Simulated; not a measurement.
**Ba2CuWO6: exchange against the Hubbard U, a fit and a prediction**

One exchange coupling of Ba2CuWO6 was computed for several values of U. Fit a simple law to all rows but one, and predict the row left out.

Calculated with an electronic-structure code; PBEsol with U = 6 eV on Cu d; plane-wave spin-polarised DFT, collinear, default PAW files, exchange couplings from one run's states.

## Step 1: Set-up

The structure is tetragonal, space group I4/m (No. 87). Conventional cell: a = 5.564 Å, b = 5.564 Å, c = 8.636 Å, α = 90.00°, β = 90.00°, γ = 90.00°. Nearest to Ba lie 12 O at 2.79 to 3.01 Å. Cu has 6 O at 2.01 to 2.42 Å nearest. Nearest to W lie 6 O at 1.90 to 1.93 Å. Nearest to O lie 1 W at 1.93 Å and 1 Cu at 2.01 Å and 4 Ba at 2.83 to 3.01 Å. Nearest to O lie 1 W at 1.90 Å and 1 Cu at 2.42 Å and 4 Ba at 2.79 Å. Farther neighbours and most contacts between anions are not listed.

## Step 2: The reference run

input.yaml

```yaml
crystal:
  lattice:
    - [-2.7821, 2.7821, 4.31815]
    - [2.7821, -2.7821, 4.31815]
    - [2.7821, 2.7821, -4.31815]
  atoms:
    - { symbol: Ba, position: [0.75, 0.25, 0.5] }
    - { symbol: Ba, position: [0.25, 0.75, 0.5] }
    - { symbol: Cu, position: [0.0, 0.0, 0.0], spin: 0.7 }
    - { symbol: W, position: [0.5, 0.5, 0.0] }
    - { symbol: O, position: [0.238, 0.272, 0.51] }
    - { symbol: O, position: [0.272, 0.762, 0.034] }
    - { symbol: O, position: [0.762, 0.728, 0.49] }
    - { symbol: O, position: [0.728, 0.238, 0.966] }
    - { symbol: O, position: [0.28, 0.28, 0.0] }
    - { symbol: O, position: [0.72, 0.72, 0.0] }
magnetization:
  spin_polarized: true
kpoints:
  mp_grid: { grid: [8, 8, 8] }
  band_path:
    path:
      - [0.0, 0.0, 0.0]
      - [0.0, 0.0, 0.5]
      - [0.25, 0.25, 0.25]
      - [0.0, 0.5, 0.0]
      - [0.0, 0.0, 0.0]
      - [0.5, 0.5, -0.5]
      - [0.3537743525, 0.6462256475, -0.3537743525]
    npoints: 11
hamiltonian:
  xc: pbesol
  hubbard:
    sites: [{ species: Cu, l: d, u_eff: 6.0, starting_ns: occupation_matrices }]
    projectors: ortho-atomic
scf:
  occupations: { method: fermi_dirac, width: 0.05 }
  lower_state_search: "off"
output:
  write_bands: true
  eigenstates:
    nscf_kmesh: { grid: [8, 8, 8] }
    top_band: c90
    exchange_couplings: { magnetic: [{ species: Cu }] }
checkpoint:
  read: ground.run
```

Launch:

```console
$ dft run input.yaml --threads 8 --pin off --max-ram 15360MiB --backend cpu --events-out ev --progress --plain --runs-dir out
```

Numbers of over 12 decimals in the logs are rounded to 6 here.

What it wrote:

```text
[...]
k-point 1 ↑: bands = [... 41 lower, 9.7312, 9.9536, 10.0150, 10.0849, 13.6575, 13.7408, 13.8547, 15.0215, ... 6 higher]
  k-point 2 ↑: bands = [... 41 lower, 9.5165, 9.8656, 9.8709, 9.9910, 13.5640, 13.9004, 13.9861, 15.7797, ... 6 higher]
  k-point 77 ↓: bands = [... 41 lower, 9.6761, 9.6761, 10.3040, 11.1601, 13.4026, 14.2958, 14.2958, 15.9760, ... 6 higher]
Occupation matrices written to <dir>
[key lines of the parts left out:]
SCF converged after 18 iterations
Magnetization: 1.0000 μB (45.0000 up, 44.0000 down)
Free energy (F): -31942.565703 eV
Fermi energy:    10.784101 eV
```

Elapsed: 8.2 min, on 8 threads of Arm Neoverse V2, shared host; peak memory 4 GiB; 65 min of CPU time.

The state is ferromagnetic, the couplings are taken by the formula for constrained moments, and E = −Σ J_ij e_i·e_j over ordered pairs of unit vectors. The series follows the Cu–Cu pairs at 7.87 Å that are the strongest in this run. The other runs read the same saved state with another U_eff and converge it again.

## Step 3: The series

| U (eV) | J (meV) | mean-field temperature (K) | largest moment (μB) | cheapest rotation on the mesh | gap |
| --- | --- | --- | --- | --- | --- |
| 3 | -7.47 | 282 | 0.65 | negative | open |
| 4.5 | ? | ? | ? | ? | ? |
| 6 | -4.354 | 146 | 0.69 | negative | open |
| 7.5 | -3.333 | 109 | 0.71 | negative | open |
| 9 | -2.458 | 78.6 | 0.74 | negative | open |

The cheapest rotation is the lowest energy of a small turn of the moments; a negative one marks a state that is not the lowest by its couplings. Wanted: J at U = 4.5 eV.

## Step 4: The fit

As a first guess: antiferromagnetic exchange by virtual hops, direct or through an anion, goes as t²/(U + Δ) in its simplest form, with a hopping t and an offset Δ that U does not change. Then 1/|J| is a straight line in U: 1/|J| = a + b U.

| x = U | y = 1/\|J\| | x − x̄ | y − ȳ | fit |
| --- | --- | --- | --- | --- |
| 3 | 0.1339 | -3.38 | -0.134 | 0.1189 |
| 6 | 0.2297 | -0.375 | -0.0379 | 0.2511 |
| 7.5 | 0.3000 | 1.12 | 0.0324 | 0.3172 |
| 9 | 0.4068 | 2.62 | 0.139 | 0.3833 |

With x̄ = 6.375 and ȳ = 0.2676, least squares gives b = Σ(x − x̄)(y − ȳ)/Σ(x − x̄)² = 0.04407 and a = ȳ − b x̄ = -0.01332. At x = 4.5 the line gives y = 0.1850, so J = -5.41 meV.

## Step 5: What came out

```
J predicted by the fit                     : -5.41 meV
J of the withheld run                      : -5.65 meV
mean-field temperature of the withheld run : 197 K
largest moment of the withheld run         : 0.667 μB
its cheapest rotation and gap              : negative, open
```

The fit predicts -5.41 meV, and the withheld run gave -5.65 meV: a miss of 4.3 %. The line holds the rows used within 13 % of J, so the simple law is only rough over this range. No offset Δ is read from this fit. A straight line in J itself holds these rows as well or better (within 12 %), so the series does not single out the hopping form. In 5 of the 5 runs the program gave no Tyablikov temperature (state not lowest). In every row the state is not the lowest by its own couplings, so another order may lie lower. Where the cheapest rotation is negative the state is not the lowest by its own couplings, or nearly so, and the mean-field temperature can be that of another order; the fit is made on J alone.

Caveats: Temperatures are mean-field values for classical spins, which lie above the model's own transition. The cell is a database entry; whether it is the phase that this substance takes at low temperature was not checked, so the results belong to this structure alone. Left out of this account: 1 Monte Carlo run that failed a check (kept pairs that miss the full mean field or do not join the spins in all directions, a cold end out of equilibrium, or a doubtful anisotropy). The program's own search for lower states was off in the run that this rests on.

[Logs and program files are shortened in this print: banners, set-up blocks, solver, clock and traceback lines can be left out without a mark of their own.]

[Logs are printed without paths, hosts, clocks, repeated set-up lines and the standing remarks that a program may print on its own settings, such as how far it seeks lower states.]

[Hosts, paths, dates, database ids (printed as entryN), source tags and the programs' standing remarks are cut or masked in the printed files.]

[Where a cell is said to come from a database of computed structures, the database is the Materials Project.]
